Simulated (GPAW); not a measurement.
## Quasiparticle gap of GaS (P6_3/mmc) in GPAW

How does a plane-wave GW calculation on GaS (P6_3/mmc) run from the first input to the gap?

Program: GPAW 26.7.0. Level of theory: LDA and many-body steps on it, plane waves. Results are calculated unless marked as measured.

**Experimental background.**

- Gap 3.05 eV: direct gap; 77 K; bulk crystal (earlier work) (quoted in “Vapor-liquid-solid growth of highly-mismatched semiconductor nanowires with high-fidelity van der Waals layer stacking”, 2022, arxiv:2211.03366).

- Gap 2.58 eV: gap from photoconductivity onset (indirect); photoconductivity spectroscopy; 300 K; bulk crystal (layered crystal grown by chemical vapour transport with I2) (“Photoelectric Properties of GaS1−xSex (0 ≤ x ≤ 1) Layered Crystals”, 2024, pmc:11054839).

- Gap 2.52 eV: optical gap from photocurrent edge; photoconductivity spectroscopy; bulk crystal (thick flake, 300-350 nm, on Au electrodes) (“Growth and Liquid-Phase Exfoliation of GaSe1−xSx Crystals”, 2022, pmc:9605154).

## (1) The structure

It takes space group P6_3/mmc (No. 194, hexagonal). Conventional cell: a = 3.585 Å, b = 3.585 Å, c = 15.500 Å, α = 90.00°, β = 90.00°, γ = 120.00°. Nearest to Ga lie 3 S at 2.34 Å and 1 Ga at 2.48 Å. Nearest to S lie 3 Ga at 2.34 Å. Farther neighbours and most contacts between anions are not listed.

The cell and positions come from the Crystallography Open Database and are kept as given unless a step says otherwise.

## (2) Ground state

This step: GPAW 26.7.0; DFT, LDA, plane waves, PAW.

The ground-state density comes first.

File run.py:

```python
import json
import numpy as np
from gpaw.mpi import world
from ase import Atoms
from gpaw import GPAW, PW, FermiDirac

atoms = Atoms(['Ga', 'Ga', 'Ga', 'Ga', 'S', 'S', 'S', 'S'],
    cell=[[3.5850000000, 0.0000000000, 0.0000000000],
      [-1.7925000000, 3.1047010726, 0.0000000000],
      [0.0000000000, 0.0000000000, 15.5000000000]],
    scaled_positions=[[0.3333333333, 0.6666666667, 0.1700000000],
      [0.6666666667, 0.3333333333, 0.6700000000],
      [0.3333333333, 0.6666666667, 0.3300000000],
      [0.6666666667, 0.3333333333, 0.8300000000],
      [0.3333333333, 0.6666666667, 0.6000000000],
      [0.6666666667, 0.3333333333, 0.1000000000],
      [0.3333333333, 0.6666666667, 0.9000000000],
      [0.6666666667, 0.3333333333, 0.4000000000]],
    pbc=(True, True, True))
calc = GPAW(mode=PW(450),
    xc='LDA',
    kpts={'size': (6, 6, 2), 'gamma': True},
    occupations=FermiDirac(0.001),
    nbands=-10,
    convergence={'density': 1e-6, 'bands': -3},
    maxiter=100,
    txt='gs.txt')
atoms.calc = calc
res = {'energy': atoms.get_potential_energy()}
kpts = calc.get_ibz_k_points()
res['kpts'] = kpts
res['eigenvalues'] = [calc.get_eigenvalues(kpt=k) for k in range(len(kpts))]
res['n_electrons'] = calc.get_number_of_electrons()
calc.write('gs.gpw')

if world.rank == 0:
    with open('result.json', 'w') as f:
        json.dump(res, f, default=lambda x: x.tolist())
```

Started as:

```console
$ mpirun -n 4 gpaw python run.py
```

Numbers of over 12 decimals in the logs are rounded to 6 here.

Log:

```text
__  _  _
 | _ |_)|_||  |
 |__||  | ||/\| - 26.7.0

Input parameters:
  mode=PW(ecut=450.000000),
  convergence={'density': 1e-06, 'bands': -3},
  kpts=MonkhorstPack(size=(6, 6, 2), gamma=True),
  maxiter=100,
  nbands=-10,
  occupations=Occupations(name='fermi-dirac', width=0.001, fixmagmom=False),
  xc=XC(name='LDA')
  [... matrices ...]
Diagonalizing LCAO Hamiltonian
Converting LCAO to pw mode

        S

           Ga

        S  Ga

        Ga S

        Ga

           S

Atoms  # Å, Bohr magnetons
|   | symbol |         x |        y |         z |    initial magnetic moments |
| 0 |     Ga | -0.000000 | 2.069801 |  2.635000 | ( 0.0000,  0.0000,  0.0000) |
| 1 |     Ga |  1.792500 | 1.034900 | 10.385000 | ( 0.0000,  0.0000,  0.0000) |
| 2 |     Ga | -0.000000 | 2.069801 |  5.115000 | ( 0.0000,  0.0000,  0.0000) |
| 3 |     Ga |  1.792500 | 1.034900 | 12.865000 | ( 0.0000,  0.0000,  0.0000) |
| 4 |      S | -0.000000 | 2.069801 |  9.300000 | ( 0.0000,  0.0000,  0.0000) |
| 5 |      S |  1.792500 | 1.034900 |  1.550000 | ( 0.0000,  0.0000,  0.0000) |
| 6 |      S | -0.000000 | 2.069801 | 13.950000 | ( 0.0000,  0.0000,  0.0000) |
| 7 |      S |  1.792500 | 1.034900 |  6.200000 | ( 0.0000,  0.0000,  0.0000) |

Unit cell  # Å
| periodic |         x |        y |         z |   lengths |     angles |
|      yes |  3.585000 | 0.000000 |  0.000000 |  3.585000 |  90.000000 |
|      yes | -1.792500 | 3.104701 |  0.000000 |  3.585000 |  90.000000 |
|      yes |  0.000000 | 0.000000 | 15.500000 | 15.500000 | 120.000000 |

Number of symmetries: 12
Symmetry operations  # r_c * U_cc + t_c -> r_c
|    | kind |            matrix            |
|  0 |  σ   |  1, 1, 0,  0,-1, 0,  0, 0, 1 |
|  1 |  S6  |  1, 1, 0, -1, 0, 0,  0, 0,-1 |
|  2 |  E   |  1, 0, 0,  0, 1, 0,  0, 0, 1 |
|  3 |  C2  |  1, 0, 0, -1,-1, 0,  0, 0,-1 |
|  4 |  C2  |  0, 1, 0,  1, 0, 0,  0, 0,-1 |
|  5 |  C3  |  0, 1, 0, -1,-1, 0,  0, 0, 1 |
|  6 |  S6  |  0,-1, 0,  1, 1, 0,  0, 0,-1 |
|  7 |  σ   |  0,-1, 0, -1, 0, 0,  0, 0, 1 |
|  8 |  σ   | -1, 0, 0,  1, 1, 0,  0, 0, 1 |
|  9 |  i   | -1, 0, 0,  0,-1, 0,  0, 0,-1 |
| 10 |  C3  | -1,-1, 0,  1, 0, 0,  0, 0, 1 |
| 11 |  C2  | -1,-1, 0,  0, 1, 0,  0, 0,-1 |

BZ-sampling:
  Number of BZ points: 72
  Number of IBZ points: 14

  Monkhorst-Pack size: [6, 6, 2]
  Monkhorst-Pack shift: [0.083333, 0.083333, 0.25]

K-points  # in reciprocal-cell coordinates
|     |                                coordinates |     weight |
|   0 | (  0.00000000,   0.00000000,   0.00000000) | 0.01388889 |
|   1 | (  0.00000000,   0.00000000,   0.50000000) | 0.01388889 |
|   2 | (  0.16666667,   0.00000000,   0.00000000) | 0.08333333 |
|   3 | (  0.16666667,   0.00000000,   0.50000000) | 0.08333333 |
|   4 | (  0.33333333,  -0.16666667,   0.00000000) | 0.08333333 |
|   5 | (  0.33333333,  -0.16666667,   0.50000000) | 0.08333333 |
|   6 | (  0.33333333,   0.00000000,   0.00000000) | 0.08333333 |
|   7 | (  0.33333333,   0.00000000,   0.50000000) | 0.08333333 |
|   8 | (  0.33333333,   0.33333333,   0.00000000) | 0.02777778 |
|   9 | (  0.33333333,   0.33333333,   0.50000000) | 0.02777778 |
| ... |                                            |            |
|  13 | (  0.50000000,   0.50000000,   0.50000000) | 0.04166667 |

Plane wave coefficients: 3768
Cutoff: 450.000000 eV

Spin-components: 1 (collinear spins)
Bands:           28
Projectors:      40
Spin-degeneracy: 2
Datatype:        complex128

  Storage: CPU
  Wave functions: 23_363_200 bytes (5_840_800 per core)
  Projectors: 22_528_800 bytes (5_632_200 per core)
  [... matrices ...]
Parallelization:
  kpt:    4
  domain: 1
  band:   1

Density:
  Valence electrons: 36.0
  Components: 1
  Grid points: [18 18 80]
  Charge: 0.0  # |e|

Potential:
  Grid points: [18 18 80]

species:
  Ga:
    name:    Gallium
    Z:       31.0
    valence: 3
    core:    28
    charge:  0.0  # [|e|]
    compensation charges:
      type: gauss
      rc: 0.37  # [Å]
      lmax: 2
    cutoffs:
      filter: 2.06  # [Å]
      core: 4.17  # [Å]
    projectors
    | kind |    occ | energy [eV] | rcut [Å] |
    |   4s |  2.000 |      -9.167 |    1.164 |
    |   4p |  1.000 |      -2.734 |    1.164 |
    |    s |        |      18.045 |    1.164 |
    |    p |        |      24.478 |    1.164 |
    |    d |        |       0.000 |    1.164 |

    Using partial waves for Ga as LCAO basis

  S:
    name:    Sulfur
    Z:       16.0
    valence: 6
    core:    10
    charge:  0.0  # [|e|]
    compensation charges:
      type: gauss
      rc: 0.24  # [Å]
      lmax: 2
    cutoffs:
      filter: 1.77  # [Å]
      core: 1.66  # [Å]
    projectors
    | kind |    occ | energy [eV] | rcut [Å] |
    |   3s |  2.000 |     -17.278 |    0.974 |
    |   3p |  4.000 |      -7.106 |    0.979 |
    |    s |        |       9.933 |    0.974 |
    |    p |        |      20.105 |    0.979 |
    |    d |        |       0.000 |    0.900 |

    Using partial waves for S as LCAO basis

Reference energy: -254530.560185  # eV

eigensolver:
  PPCG
  Converge bands: -3
  niter=2

density mixing:
  MSR1-Mixer
  Pratt-step length: 0.05
  Maximum mixing coefficient: 0.75
  Old densities: 10
  SVD Regularization: 0.005
  Good broyden scale: 1.0
  Trust region scale: 1.0
  Backstep threshold: 4.0
  History deletion threshold: 6.0
  Fourier metric: weight=20.0, sigma=0.015

occupation numbers:
  Fermi-Dirac:
    width: 0.0010  # eV

poisson solver:
  ecut: 3600.000000  # eV

xc functional:
  name: None

Initialization done in: 1.095 s

convergence criteria:
- Maximum integral of absolute [dens]ity change: 1e-06 electrons / valence electron
- Maximum [total energy] change in last 3 cyles: 0.0005 eV / valence electron
- Maximum integral of absolute [eigenst]ate change: 4e-08 eV^2 / valence electron
maximum number of iterations: 100

SCF iterations
|iter     |     time |      energy | eigst |  dens |
|iter:   1|  |  -38.876753 | +0.48 |       |
|iter:   2|  |  -38.760618 | -1.04 | -0.93 |
|iter:   3|  |  -38.292869 | -1.36 | -0.97 |
|iter:   4|  |  -38.142685 | -1.68 | -1.34 |
|iter:   5|  |  -38.134809 | -2.79 | -1.77 |
|iter:   6|  |  -38.131851c| -3.35 | -2.14 |
|iter:   7|  |  -38.131841c| -4.66 | -2.82 |
|iter:   8|  |  -38.131845c| -5.44 | -3.51 |
|iter:   9|  |  -38.131845c| -5.75 | -4.15 |
|iter:  10|  |  -38.131845c| -5.97 | -5.06 |
|iter:  11|  |  -38.131845c| -6.51 | -5.57 |
|iter:  12|  |  -38.131845c| -6.69 | -6.34c|
|iter:  13|  |  -38.131845c| -7.02 | -6.94c|
|iter:  14|  |  -38.131845c| -7.06 | -7.37c|
|iter:  15|  |  -38.131845c| -8.03c| -7.31c|

Converged in 15 steps
SCF loop duration: 10.835 s (0.722 s/step)
Energy contributions relative to reference atoms: (reference = -254530.560185)
  [... matrices ...]
Energy contributions:
  Kinetic:          77.180194
  Coulomb:         -69.938247
  Zero:              0.263814
  External:          0.000000
  Xc:              -45.637607
  Entropy:          -0.000000
  Spinorbit:         0.000000
  ----------------------------
  Free energy:     -38.131845
  Extrapolated:    -38.131845

dipole moment: (-0.000052, -0.000091, -0.000454)  # |e|*Ang

Fermi level: 4.755
Eigenvalues  # (at kpt = [0.000, 0.000, 0.000])
| band index |      eig [eV] | occ [0-2] |
|          0 |       -10.016 |     2.000 |
|        ... |               |           |
|         10 |         2.682 |     2.000 |
|         11 |         2.682 |     2.000 |
|         12 |         2.704 |     2.000 |
|         13 |         2.704 |     2.000 |
|         14 |         2.713 |     2.000 |
|         15 |         2.797 |     2.000 |
|         16 |         2.797 |     2.000 |
|         17 |         4.257 |     2.000 |
|         18 |         5.683 |     0.000 |
[...]
|         22 |         8.783 |     0.000 |
|         23 |         8.783 |     0.000 |
|         24 |         8.905 |     0.000 |
|         25 |         8.905 |     0.000 |
|        ... |               |           |
|         27 |         9.868 |     0.000 |

Gap: 1.421 eV
Transition (v -> c):
  (s=0, k=0, n=17, [0.00, 0.00, 0.00]) -> (s=0, k=12, n=18, [0.50, 0.50, 0.00])
Direct/indirect transitions are different
Direct gap: 1.426 eV
Transition at: (s=0, k=0, n=17, [0.00, 0.00, 0.00])
# Writing to gs.gpw (mode='')
  [... matrices ...]
```

Wall time 14 s (4 MPI ranks of Arm Neoverse V1, shared host); peak memory 0.78 GiB.

Numbers from this step:

```yaml
total_energy: -38.13 eV
gap: 1.421 eV
k_of_the_valence_top: 0, 0, 0
k_of_the_conduction_bottom: 0.5, 0.5, 0
least_direct_gap: 1.426 eV
```

The gap is indirect, with the least direct gap 0.005 eV higher.

## (3) Bands along the symmetry lines

The cheap functional maps the bands first; the places of the edges decide which points the dearer methods must see.

File run.py:

```python
import json
import numpy as np
from gpaw.mpi import world
from gpaw import GPAW

path = [[0.000000, 0.000000, 0.000000],
    [0.062500, 0.000000, 0.000000],
    [0.125000, 0.000000, 0.000000],
    [0.187500, 0.000000, 0.000000],
    [0.250000, 0.000000, 0.000000],
    [0.312500, 0.000000, 0.000000],
    [0.375000, 0.000000, 0.000000],
    [0.437500, 0.000000, 0.000000],
    [0.500000, 0.000000, 0.000000],
    [0.479167, 0.041667, 0.000000],
    [0.458333, 0.083333, 0.000000],
    [0.437500, 0.125000, 0.000000],
    [0.416667, 0.166667, 0.000000],
    [0.395833, 0.208333, 0.000000],
    [0.375000, 0.250000, 0.000000],
    [0.354167, 0.291667, 0.000000],
    [0.333333, 0.333333, 0.000000],
    [0.291667, 0.291667, 0.000000],
    [0.250000, 0.250000, 0.000000],
    [0.208333, 0.208333, 0.000000],
    [0.166667, 0.166667, 0.000000],
    [0.125000, 0.125000, 0.000000],
    [0.083333, 0.083333, 0.000000],
    [0.041667, 0.041667, 0.000000],
    [0.000000, 0.000000, 0.000000],
    [0.000000, 0.000000, 0.062500],
    [0.000000, 0.000000, 0.125000],
    [0.000000, 0.000000, 0.187500],
    [0.000000, 0.000000, 0.250000],
    [0.000000, 0.000000, 0.312500],
    [0.000000, 0.000000, 0.375000],
    [0.000000, 0.000000, 0.437500],
    [0.000000, 0.000000, 0.500000],
    [0.062500, 0.000000, 0.500000],
    [0.125000, 0.000000, 0.500000],
    [0.187500, 0.000000, 0.500000],
    [0.250000, 0.000000, 0.500000],
    [0.312500, 0.000000, 0.500000],
    [0.375000, 0.000000, 0.500000],
    [0.437500, 0.000000, 0.500000],
    [0.500000, 0.000000, 0.500000],
    [0.479167, 0.041667, 0.500000],
    [0.458333, 0.083333, 0.500000],
    [0.437500, 0.125000, 0.500000],
    [0.416667, 0.166667, 0.500000],
    [0.395833, 0.208333, 0.500000],
    [0.375000, 0.250000, 0.500000],
    [0.354167, 0.291667, 0.500000],
    [0.333333, 0.333333, 0.500000],
    [0.291667, 0.291667, 0.500000],
    [0.250000, 0.250000, 0.500000],
    [0.208333, 0.208333, 0.500000],
    [0.166667, 0.166667, 0.500000],
    [0.125000, 0.125000, 0.500000],
    [0.083333, 0.083333, 0.500000],
    [0.041667, 0.041667, 0.500000],
    [0.000000, 0.000000, 0.500000],
    [0.500000, 0.000000, 0.500000],
    [0.500000, 0.000000, 0.437500],
    [0.500000, 0.000000, 0.375000],
    [0.500000, 0.000000, 0.312500],
    [0.500000, 0.000000, 0.250000],
    [0.500000, 0.000000, 0.187500],
    [0.500000, 0.000000, 0.125000],
    [0.500000, 0.000000, 0.062500],
    [0.500000, 0.000000, 0.000000],
    [0.333333, 0.333333, 0.500000],
    [0.333333, 0.333333, 0.437500],
    [0.333333, 0.333333, 0.375000],
    [0.333333, 0.333333, 0.312500],
    [0.333333, 0.333333, 0.250000],
    [0.333333, 0.333333, 0.187500],
    [0.333333, 0.333333, 0.125000],
    [0.333333, 0.333333, 0.062500],
    [0.333333, 0.333333, 0.000000]]
calc = GPAW('gs.gpw').fixed_density(kpts=path,
    symmetry='off',
    nbands=28,
    convergence={'bands': 24},
    txt='bands.txt')
res = {}
kpts = calc.get_ibz_k_points()
res['kpts'] = kpts
res['eigenvalues'] = [calc.get_eigenvalues(kpt=k) for k in range(len(kpts))]
res['n_electrons'] = calc.get_number_of_electrons()

if world.rank == 0:
    with open('result.json', 'w') as f:
        json.dump(res, f, default=lambda x: x.tolist())
```

Started as:

```console
$ mpirun -n 4 gpaw python run.py
```

Log:

```text
Diagonalizing LCAO Hamiltonian
Converting LCAO to pw mode
convergence criteria:
- Maximum integral of absolute [eigenst]ate change: 4e-08 eV^2 / valence electron
maximum number of iterations: 100

SCF iterations
|iter     |     time |      energy | eigst |  dens |
|iter:   1|  |             | +0.35 |       |
|iter:   2|  |             | -1.23 |       |
|iter:   3|  |             | -2.58 |       |
[...]
|iter:   9|  |             | -6.66 |       |
|iter:  10|  |             | -7.09 |       |
|iter:  11|  |             | -7.45c|       |
SCF steps: 11
  __  _  _
 | _ |_)|_||  |
 |__||  | ||/\| - 26.7.0

Input parameters:
  mode=PW(ecut=450.000000),
  convergence={'bands': 24},
  gpts=array([18, 18, 80]),
  kpts=KPoints(kpts=array([[0.      , 0.      , 0.      ],
         [0.0625  , 0.      , 0.      ],
         [0.125   , 0.      , 0.      ],
         [0.1875  , 0.      , 0.      ],
[...]
[0.479167, 0.041667, 0.      ],
         [0.458333, 0.083333, 0.      ],
[...]
[0.416667, 0.166667, 0.      ],
[...]
[0.5     , 0.      , 0.0625  ],
         [0.5     , 0.      , 0.      ],
[...]
[0.333333, 0.333333, 0.125   ],
         [0.333333, 0.333333, 0.0625  ],
         [0.333333, 0.333333, 0.      ]])),
  maxiter=100,
  nbands=28,
  occupations=Occupations(name='fermi-dirac', width=0.001, fixmagmom=False),
  parallel={},
  symmetry=Symmetry(point_group=False, time_reversal=False),
  xc=XC(name='LDA')
  [... matrices ...]
timing:  # [seconds]
  Total: 0.032  # ━━━━━━━━━━━━━━━━━━━━━━━━━━━━━━━━━━━━━━━━━━━━━━━━━━━━━━━━━━━
```

Run time: 39 s. Hardware: 4 MPI ranks; peak memory 0.99 GiB; 2.6 min of CPU time.

This step gave:

* gap: 1.420 eV
* k of the valence top: 0, 0, 0
* k of the conduction bottom: 0.5, 0, 0.0625
* least direct gap: 1.426 eV

The gap is 1.420 eV, −0.001 eV from the run before at this level.

The electronic bands at the labelled points (eV, zero at the top of the highest filled band):

```
    point  band 15  band 16  band 17  band 18  band 19  band 20  band 21  band 22
        Γ    -1.54    -1.46    -1.46     0.00     1.43     2.17     2.63     2.85
  halfway    -2.28    -2.11    -1.04    -0.60     2.19     2.61     2.64     2.72
        M    -2.63    -2.38    -2.26    -1.67     1.42     1.48     1.92     2.21
  halfway    -2.73    -2.26    -2.20    -1.67     2.15     2.17     2.31     2.97
        K    -2.39    -2.39    -1.98    -1.98     1.63     2.20     3.04     3.04
  halfway    -2.72    -2.34    -0.98    -0.78     2.84     3.00     3.10     3.23
        Γ    -1.54    -1.46    -1.46     0.00     1.43     2.17     2.63     2.85
  halfway    -1.47    -1.47    -1.30    -0.26     1.61     2.11     2.65     2.80
        A    -1.49    -1.49    -0.78    -0.78     1.91     1.91     2.72     2.72
  halfway    -2.16    -2.16    -0.76    -0.76     2.35     2.35     2.70     2.70
        L    -2.60    -2.60    -1.96    -1.96     1.63     1.63     1.87     1.87
  halfway    -2.46    -2.46    -1.88    -1.88     2.16     2.16     2.59     2.59
        H    -2.59    -2.59    -1.85    -1.85     1.87     1.87     2.92     2.92
  halfway    -2.78    -2.78    -0.84    -0.84     2.95     2.95     3.14     3.14
        A    -1.49    -1.49    -0.78    -0.78     1.91     1.91     2.72     2.72
jump to L    -2.60    -2.60    -1.96    -1.96     1.63     1.63     1.87     1.87
  halfway    -2.65    -2.44    -2.17    -1.76     1.46     1.62     1.83     2.11
        M    -2.63    -2.38    -2.26    -1.67     1.42     1.48     1.92     2.21
jump to H    -2.59    -2.59    -1.85    -1.85     1.87     1.87     2.92     2.92
  halfway    -2.49    -2.49    -1.91    -1.91     1.70     2.09     2.98     2.98
        K    -2.39    -2.39    -1.98    -1.98     1.63     2.20     3.04     3.04
```

## (4) Empty states on the mesh, 6×6×1 mesh, 1118 bands

The sums over transitions need many empty states on a uniform mesh; this step solves for them.

File run.py:

```python
import json
import numpy as np
from gpaw.mpi import world
from gpaw import GPAW

calc = GPAW('gs.gpw').fixed_density(kpts={'size': (6, 6, 1), 'gamma': True},
    parallel={'domain': 1, 'band': 1},
    txt='nscf.txt')
calc.diagonalize_full_hamiltonian(nbands=1118)
calc.write('full.gpw', mode='all')
res = {}
kpts = calc.get_ibz_k_points()
res['kpts'] = kpts
res['eigenvalues'] = [calc.get_eigenvalues(kpt=k) for k in range(len(kpts))]
res['n_electrons'] = calc.get_number_of_electrons()

if world.rank == 0:
    with open('result.json', 'w') as f:
        json.dump(res, f, default=lambda x: x.tolist())
```

Started as:

```console
$ mpirun -n 4 gpaw python run.py
```

Log:

```text
Diagonalizing LCAO Hamiltonian
Converting LCAO to pw mode
convergence criteria:
- Maximum integral of absolute [eigenst]ate change: 4e-08 eV^2 / valence electron
maximum number of iterations: 100

SCF iterations
|iter     |     time |      energy | eigst |  dens |
|iter:   1|  |             | +0.45 |       |
|iter:   2|  |             | -1.09 |       |
|iter:   3|  |             | -2.26 |       |
[...]
|iter:  23|  |             | -6.89 |       |
|iter:  24|  |             | -7.19 |       |
|iter:  25|  |             | -7.45c|       |
SCF steps: 25
  __  _  _
 | _ |_)|_||  |
 |__||  | ||/\| - 26.7.0

Input parameters:
  mode=PW(ecut=450.000000),
  convergence={'density': 1e-06, 'bands': -3},
  gpts=array([18, 18, 80]),
  kpts=MonkhorstPack(size=(6, 6, 1), gamma=True),
  maxiter=100,
  nbands=28,
  occupations=Occupations(name='fermi-dirac', width=0.001, fixmagmom=False),
  parallel={'domain': 1, 'band': 1},
  xc=XC(name='LDA')
Matrix size: 3725x3725
# Writing to full.gpw (mode='all')
  [... matrices ...]

timing:  # [seconds]
  Total: 110.765  # ━━━━━━━━━━━━━━━━━━━━━━━━━━━━━━━━━━━━━━━━━━━━━━━━━━━━━━━━━
```

It took 2 min on 4 MPI ranks; peak memory 5 GiB.

Numbers from this step:

| Quantity | Value |
| --- | --- |
| gap | 1.421 eV |
| k of the valence top | 0, 0, 0 |
| k of the conduction bottom | 0.5, 0.5, 0 |
| least direct gap | 1.426 eV |
| k points computed | 7 |
| lowest point of the top converged band, above the valence top | 188.0345 eV |

On this mesh the gap is 1.421 eV.

(Continued in part 2 of 2.)

[Paths, hosts, dates, memory and timing lines, banners, echoed tables and standing remarks are left out of the program output.]

[Logs are printed without paths, hosts, clocks, repeated set-up lines and the standing remarks that a program may print on its own settings, such as how far it seeks lower states.]

[Runs of the session that timed out or met a known fault of the program may be left out.]

[Hosts, paths, dates, database ids (printed as entryN), source tags and the programs' standing remarks are cut or masked in the printed files.]
